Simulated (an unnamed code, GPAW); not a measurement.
# BaCa2As2 (model structure): convergence and level of theory in optics

How far do the settings move the optical read-outs of BaCa2As2 (model structure)? The cell was made here by substitution or stacking, whether or not such a phase is known. It was built so: All Mg replaced by Ca in the P-3m1 structure of BaMg2As2. The cell is first relaxed with the unnamed code.

Calculated with GPAW 26.7.0; DFT, revPBE, plane-wave PAW (GPAW data sets), scalar-relativistic, RPA, optical limit.

### 1. The starting structure

The structure is trigonal, space group P-3m1 (No. 164). Conventional cell: a = 4.878 Å, b = 4.878 Å, c = 8.436 Å, α = 90.00°, β = 90.00°, γ = 120.00°. Nearest to Ba lie 6 As at 3.65 Å. Nearest to As lie 4 Ca at 2.93 to 2.94 Å and 3 Ba at 3.65 Å. Nearest to Ca lie 4 As at 2.93 to 2.94 Å. All Mg replaced by Ca in the P-3m1 structure of BaMg2As2. Farther neighbours are not listed.

Structure file:

```cif
data_structure
_symmetry_space_group_name_H-M 'P-3m1'
_symmetry_Int_Tables_number 164
_cell_length_a 4.8781
_cell_length_b 4.8781
_cell_length_c 8.4361
_cell_angle_alpha 90.000
_cell_angle_beta 90.000
_cell_angle_gamma 120.000
_cell_volume 173.85
loop_
_atom_site_label
_atom_site_type_symbol
_atom_site_symmetry_multiplicity
_atom_site_Wyckoff_symbol
_atom_site_fract_x
_atom_site_fract_y
_atom_site_fract_z
_atom_site_occupancy
Ba1 Ba 1 a 0.00000 0.00000 0.00000 1
As1 As 2 d 0.33333 0.66667 0.27524 1
Ca1 Ca 2 d 0.33333 0.66667 0.62274 1
```

### 2. Relaxation

The structure was built or cut out here, so it is relaxed before any spectrum is computed.

This step: DFT, revPBE, plane-wave PAW, default files, scalar-relativistic, relaxation (unnamed code).

input.yaml

```yaml
crystal:
  lattice:
    - [4.8780964297, 2.9e-09, 0.0]
    - [-2.4390482174, 4.2245554288, 0.0]
    - [0.0, 0.0, 8.43606078]
  atoms:
    - { symbol: Ba, position: [0.0, 0.0, 0.0] }
    - { symbol: As, position: [0.3333333333, 0.6666666667, 0.27523528] }
    - { symbol: As, position: [0.6666666667, 0.3333333333, 0.72476472] }
    - { symbol: Ca, position: [0.3333333333, 0.6666666667, 0.6227365] }
    - { symbol: Ca, position: [0.6666666667, 0.3333333333, 0.3772635] }
kpoints:
  mp_grid: { grid: [5, 5, 3] }
scf:
  occupations: { method: fermi_dirac, width: 0.05 }
hamiltonian:
  xc: revpbe
output:
  forces: true
  stress: true
  write_density: true
  write_potential: true
  elf: true
  volumetric_format: npy
relax:
  f_tol: 0.02
  max_steps: 50
  cell: {}
```

On the command line:

```console
$ dft run input.yaml --threads 1 --pin off --max-ram 4096MiB --backend cpu --events-out ev --progress --plain --runs-dir out
```

Numbers of over 12 decimals in the logs are rounded to 6 here.

The log of the run:

```text
Engine: dft, x86_64-unknown-linux-gnu
Pseudopotentials: kind: paw
Pseudopotential: Ba, paw, valence charge 10, recommended cutoff 420 eV (normal), Ba.paw
Pseudopotential: As, paw, valence charge 15, recommended cutoff 420 eV (normal), As.paw
Pseudopotential: Ca, paw, valence charge 10, recommended cutoff 420 eV (normal), Ca.paw
Functional definition: revPBE
  parameter kappa = 1.245
[...]
cell:  # Å, volume = 170.8386 Å³
    - [4.928250, 2.9522874677671654e-9, 0]
    - [-2.464125, 4.267989, 0]
    - [0, 0, 8.122130]
  atoms:
    - { symbol: Ba, position: [0, 0, 0] }
    - { symbol: As, position: [0.333333, 0.666667, 0.256456] }
    - { symbol: As, position: [0.666667, 0.333333, 0.743544] }
    - { symbol: Ca, position: [0.333333, 0.666667, 0.637568] }
    - { symbol: Ca, position: [0.666667, 0.333333, 0.362432] }
[key lines of the parts left out:]
SCF converged after 6 iterations
Free energy (F): -19322.908325 eV
Fermi energy:    6.743998 eV
P = ⅓ Tr σ = 0.0220 GPa (0.220 kbar)
```

Wall time 24 s (1 thread of Intel Xeon Platinum 8259CL at 2.50GHz (Skylake/Cascade Lake), shared host); peak memory 0.55 GiB.

The steps of the relaxation:

```
step  energy less that of the first step (eV)  largest force component (eV/Å)  pressure (GPa)  volume (Å³)
   1                                   0.0000                          0.7002            0.32       173.85
   2                                  -0.1594                          0.1292           -0.75       174.61
   3                                  -0.1704                          0.0164           -0.24       172.17
   4                                  -0.1714                          0.0029            0.02       170.84
  5*                                  -0.1713                          0.0029            0.02       170.84
```

Relaxation steps marked * repeat the geometry before them on a plane-wave basis chosen anew for their cell, so energy and pressure can jump there.

Forces are held to the 12 operations that the run works with; a distortion that breaks them can't arise in this run.

```
conventional cell, symmetrised  before  after  change
                         a (Å)   4.878  4.928  +1.0 %
                         b (Å)   4.878  4.928  +1.0 %
                         c (Å)   8.436  8.122  -3.7 %
              volume (Å³/atom)   34.77  34.17  -1.7 %
```

The atoms that moved most (Å, as changes of fractional coordinates times the final cell):

```
atom     dx     dy      dz  length
 As3  0.000  0.000   0.153   0.153
 As2  0.000  0.000  -0.153   0.153
 Ca4  0.000  0.000   0.120   0.120
 Ca5  0.000  0.000  -0.120   0.120
```

Final coordinates:

```xyz
5
Lattice="4.9282 0.0000 0.0000 -2.4641 4.2680 0.0000 0.0000 0.0000 8.1221" Properties=species:S:1:pos:R:3 pbc="T T T"
Ba    0.0000    0.0000    0.0000
As    0.0000    2.8453    2.0830
As    2.4641    1.4227    6.0392
Ca    0.0000    2.8453    5.1784
Ca    2.4641    1.4227    2.9437
```

The relaxation ends with a largest force component of 0.0029 eV/Å and a pressure of 0.02 GPa.

### 3. Ground state

The self-consistent density comes first; it also tells whether there is a gap, which decides the occupations and the need for a Drude term.

This step: DFT, revPBE, plane-wave PAW (GPAW data sets), scalar-relativistic, ground state (GPAW 26.7.0).

gs.py

```python
from ase import Atoms
from ase.dft.bandgap import bandgap
from gpaw import GPAW, PW, FermiDirac

atoms = Atoms(['Ba', 'As', 'As', 'Ca', 'Ca'],
              cell=[[4.928249679585, 0.000000002943, 0.000000000000],
                    [-2.464124842342, 4.267989417241, 0.000000000000],
                    [0.000000000000, 0.000000000000, 8.122129870400]],
              scaled_positions=[[1.000000000000, 0.000000000000, 1.000000000000],
                                [0.333333333333, 0.666666666667, 0.256455765600],
                                [0.666666666667, 0.333333333333, 0.743544234400],
                                [0.333333333333, 0.666666666667, 0.637568382400],
                                [0.666666666667, 0.333333333333, 0.362431617600]],
              pbc=[True, True, True])
atoms.calc = GPAW(mode=PW(500), xc='revPBE', kpts={'size': (5, 5, 3), 'gamma': True},
                  occupations=FermiDirac(0.05), maxiter=150, txt='gs.txt')
print('energy (eV)', atoms.get_potential_energy())
print('Fermi level (eV)', atoms.calc.get_fermi_level())
print('valence electrons', atoms.calc.get_number_of_electrons())
print('gap (eV)', bandgap(atoms.calc, output=None)[0])
print('direct gap (eV)', bandgap(atoms.calc, direct=True, output=None)[0])
atoms.calc.write('gs.gpw')
```

On the command line:

```console
$ OMP_NUM_THREADS=1 python gs.py
```

The log of the run:

```text
__  _  _
 | _ |_)|_||  |
 |__||  | ||/\| - 26.7.0

Versions:
  Python: 3.12.14
  ASE:    3.29.0
  Numpy:  2.5.5
  Scipy:  1.18.1
  Libxc:  7.0.0

Input parameters:
  mode=PW(ecut=500.0),
  kpts=MonkhorstPack(size=(5, 5, 3), gamma=True),
  maxiter=150,
  occupations=Occupations(name='fermi-dirac', width=0.05, fixmagmom=False),
  xc=XC(name='revPBE')

Diagonalizing LCAO Hamiltonian
Converting LCAO to pw mode

[...]
|         21 |         6.474 |     0.000 |
|         22 |         7.009 |     0.000 |

Gap: 1.582 eV
Transition (v -> c):
  (s=0, k=0, n=19, [0.00, 0.00, 0.00]) -> (s=0, k=8, n=20, [0.40, 0.00, 0.00])
Direct/indirect transitions are different
Direct gap: 1.707 eV
Transition at: (s=0, k=8, n=19, [0.40, 0.00, 0.00])

--- standard output ---
energy (eV) -19.989944
Fermi level (eV) 4.705826
valence electrons 40.0
gap (eV) 1.581880
direct gap (eV) 1.706836
[key lines of the parts left out:]
Converged in 11 steps
Free energy:     -19.989944
dipole moment: (-14.913457, -25.830865, -49.157019)  # |e|*Ang
```

This step gave:

```
energy                 : -19.99 eV
Fermi energy           : 4.706 eV
gap on the k-mesh      : 1.582 eV
direct gap on the mesh : 1.707 eV
electrons              : 40
```

There is a gap, 1.58 eV on this mesh (points off the mesh can give less), so no carriers' term is needed.

### 4. Bands for the response

The response needs many more empty bands than the density does.

This step: DFT, revPBE, plane-wave PAW (GPAW data sets), scalar-relativistic, bands at fixed density (GPAW 26.7.0).

nscf.py

```python
from ase.dft.bandgap import bandgap
from gpaw import GPAW, FermiDirac

calc = GPAW('gs.gpw').fixed_density(kpts={'size': (6, 6, 6), 'gamma': True}, nbands=81, convergence={'bands': 75},
                                    occupations=FermiDirac(0.001), txt='nscf.txt')
print('gap (eV)', bandgap(calc, output=None)[0])
print('direct gap (eV)', bandgap(calc, direct=True, output=None)[0])
print('top band over the Fermi level (eV)', min(calc.get_eigenvalues(kpt=k)[74] for k in range(len(calc.get_ibz_k_points()))) - calc.get_fermi_level())
calc.write('full.gpw', mode='all')
```

On the command line:

```console
$ OMP_NUM_THREADS=1 python nscf.py
```

The log of the run:

```text
Diagonalizing LCAO Hamiltonian
Converting LCAO to pw mode
convergence criteria:
- Maximum integral of absolute [eigenst]ate change: 4e-08 eV^2 / valence electron
maximum number of iterations: 150

SCF iterations
|iter     |      energy | eigst |  dens |
|iter:   1||             | +3.63 |       |
|iter:   2||             | +2.37 |       |
|iter:   3||             | +1.34 |       |
[...]
|iter:  15||             | -6.72 |       |
|iter:  16||             | -7.12 |       |
|iter:  17||             | -7.54c|       |
SCF steps: 17
  __  _  _
 | _ |_)|_||  |
 |__||  | ||/\| - 26.7.0

Versions:
  Python: 3.12.14
  ASE:    3.29.0
  Numpy:  2.5.5
  Scipy:  1.18.1
  Libxc:  7.0.0

Input parameters:
  mode=PW(ecut=500.0),
  convergence={'bands': 75},
  gpts=array([27, 27, 42]),
  kpts=MonkhorstPack(size=(6, 6, 6), gamma=True),
  maxiter=150,
  nbands=81,
  occupations=Occupations(name='fermi-dirac', width=0.001, fixmagmom=False),
  parallel={},
  xc=XC(name='revPBE')

--- standard output ---
gap (eV) 1.476763
direct gap (eV) 1.582827
top band over the Fermi level (eV) 19.624939
```

Read-outs, printed or worked out from the files:

- gap on the k-mesh: 1.477 eV
- direct gap on the mesh: 1.583 eV

### 5. Dielectric function, RPA

Local fields let the induced charge screen the field inside the cell, which as a rule lowers ε, most along directions where the density is uneven.

This step: DFT, revPBE, plane-wave PAW (GPAW data sets), scalar-relativistic, RPA, optical limit (GPAW 26.7.0).

df.py

```python
from gpaw.response.df import DielectricFunction

df = DielectricFunction('full.gpw', frequencies={'type': 'nonlinear', 'domega0': 0.03, 'omega2': 8},
                        ecut=30,
                        eta=0.1,
                        nbands=75,
                        txt='df.txt')
for direction in ['x', 'z']:
    df.get_dielectric_function(xc='RPA', direction=direction, filename=f'df_{direction}.csv')
```

On the command line:

```console
$ OMP_NUM_THREADS=1 python df.py
```

The log of the run:

```text
Using integrator: PointIntegrator
NonLinearFrequencyDescriptor(from 0.000 to 62.602 eV, 493 points)
Nonperiodic BCs:  [False False False]
Using integrator: PointIntegrator
NonLinearFrequencyDescriptor(from 0.000 to 62.602 eV, 493 points)
Nonperiodic BCs:  [False False False]

Calculating chi0 body with:
    Ground state adapter containing:
    Number of spins: 1
    Number of kpoints: 216
    Number of irreducible kpoints: 34
    Number of completely occupied states: 20
    Number of partially occupied states: 20

    Linear response parametrization:
    q_c: [0.0, 0.0, 0.0]
[...]
Calculating chi0 optical extensions with:
    Ground state adapter containing:
    Number of spins: 1
    Number of kpoints: 216
    Number of irreducible kpoints: 34
    Number of completely occupied states: 20
    Number of partially occupied states: 20

    Linear response parametrization:
    Number of frequency points: 493
    Planewave cutoff: 30.0
    Number of bands: 75
    Number of planewaves: 67
    Broadening (eta): 0.1
Integrating chi0 head and wings.

Symmetries of q_c:
    Direct symmetries (Uq -> q): 12
    Indirect symmetries (TUq -> q): 0
In total 12 allowed symmetries.

34 groups of equivalent kpoints. 84.259259% reduction.

Integral kind: spectral function wings
```

This step gave:

| Item | Value |
| --- | --- |
| electronic dielectric constant ε∞, mean over x, y and z (by symmetry where fewer were run) | 6.614 |
| centre of weight of the strongest loss peak in the window | 11.25 eV |

The Im ε has structure finer than the step of the table below, so its rows give means over 1 eV, whole bins alone (the curve runs from 0 to 19.6 eV). Peaks (eV: height): E ∥ x 3.3: 6.19, 5.4: 7.88; E ∥ z 3.3: 9.06, 3.7: 8.51.

Sum at mesh points, not converged in k; values under the direct gap are tails of Lorentzian lines. Table of Im ε by photon energy; means over each step:

```
photon energy (eV)  E ∥ x  E ∥ z
                 1  0.234  0.144
                 2   2.77   2.20
                 3   5.36   8.04
                 4   6.78   7.52
                 5   6.93   5.48
                 6   5.45   4.08
                 7   2.30   2.05
                 8   1.36   1.76
                 9   1.40   1.56
                10  0.993   1.07
                11  0.616  0.635
                12  0.568  0.710
                13  0.546  0.500
                14  0.538  0.476
                15  0.636  0.564
                16  0.498  0.465
                17  0.380  0.417
                18  0.435  0.353
                19  0.507  0.407
```

### 6. Tetrahedron sum

Tetrahedron integration interpolates energies linearly between mesh points.

df.py: that of step 5 with these lines changed.

```diff
@@ -6,4 +6,5 @@
                         nbands=75,
+                        integrationmode='tetrahedron integration',
                         txt='df.txt')
-for direction in ['x', 'z']:
+for direction in ['x']:
     df.get_dielectric_function(xc='RPA', direction=direction, filename=f'df_{direction}.csv')
```

On the command line:

```console
$ OMP_NUM_THREADS=1 python df.py
```

The log of the run:

```text
Using integrator: TetrahedronIntegrator
NonLinearFrequencyDescriptor(from 0.000 to 62.602 eV, 493 points)
Nonperiodic BCs:  [False False False]
Using integrator: TetrahedronIntegrator
NonLinearFrequencyDescriptor(from 0.000 to 62.602 eV, 493 points)
Nonperiodic BCs:  [False False False]

Calculating chi0 body with:
    Ground state adapter containing:
    Number of spins: 1
    Number of kpoints: 216
    Number of irreducible kpoints: 34
    Number of completely occupied states: 20
    Number of partially occupied states: 20

    Linear response parametrization:
[...]
34 groups of equivalent kpoints. 84.259259% reduction.

Calculating chi0 optical extensions with:
    Ground state adapter containing:
    Number of spins: 1
    Number of kpoints: 216
    Number of irreducible kpoints: 34
    Number of completely occupied states: 20
    Number of partially occupied states: 20

    Linear response parametrization:
    Number of frequency points: 493
    Planewave cutoff: 30.0
    Number of bands: 75
    Number of planewaves: 67
    Broadening (eta): 0.1
Integrating chi0 head and wings.

Symmetries of q_c:
    Direct symmetries (Uq -> q): 12
    Indirect symmetries (TUq -> q): 0
In total 12 allowed symmetries.

34 groups of equivalent kpoints. 84.259259% reduction.
```

Read-outs, printed or worked out from the files:

```
electronic dielectric constant ε∞ along x                 : 6.363
centre of weight of the strongest loss peak in the window : 11.24 eV
```

The tetrahedron sum gives smoother curves; where it departs from the point sum, at least one of the two isn't converged on this mesh.

The runs together. Im ε against photon energy; read off at these points:

```
photon energy (eV)  base run  tetrahedron sum
              0.00         0                0
              0.50    0.0552           0.0456
              1.00     0.157            0.117
              1.50     0.975            0.341
              2.00      3.32             2.67
              2.50      4.39             4.85
              3.00      5.27             5.17
              3.30      6.18             5.23
              3.50      5.16             5.03
              3.76      7.28             6.87
              4.00      7.11             7.42
              4.50      6.85             6.57
              5.00      6.44             6.61
              5.42      7.88             8.18
              5.50      7.69             8.05
              6.00      4.87             4.85
              6.50      3.41             3.64
              7.00      1.96             2.02
              7.50      1.78             1.59
              8.00      1.13             1.19
              8.50      1.51             1.42
              9.00      1.36             1.41
              9.50      1.39             1.33
             10.00     0.936             1.00
             10.50     0.686            0.631
             11.00     0.650            0.630
             11.50     0.530            0.519
             12.00     0.596            0.583
             12.50     0.546            0.547
             13.00     0.541            0.564
             13.50     0.514            0.523
             14.00     0.509            0.497
             14.50     0.596            0.630
             15.00     0.650            0.639
             15.50     0.603            0.611
             16.00     0.496            0.478
             16.50     0.424            0.418
             17.00     0.366            0.370
             17.50     0.373            0.379
             18.00     0.444            0.461
             18.50     0.453            0.467
             19.00     0.539            0.536
             19.50     0.529            0.539
```

ε∞ along x goes from 6.57 to 6.36 and the centre of weight of the strongest loss peak stays at 11.2 eV.

(Part 1 of 3 ends here.)

[Machine, clock and banner lines and Python warnings are left out of the logs.]

[Logs are printed without paths, hosts, clocks, repeated set-up lines and the standing remarks that a program may print on its own settings, such as how far it seeks lower states.]

[Hosts, paths, dates, database ids (printed as entryN), source tags and the programs' standing remarks are cut or masked in the printed files.]
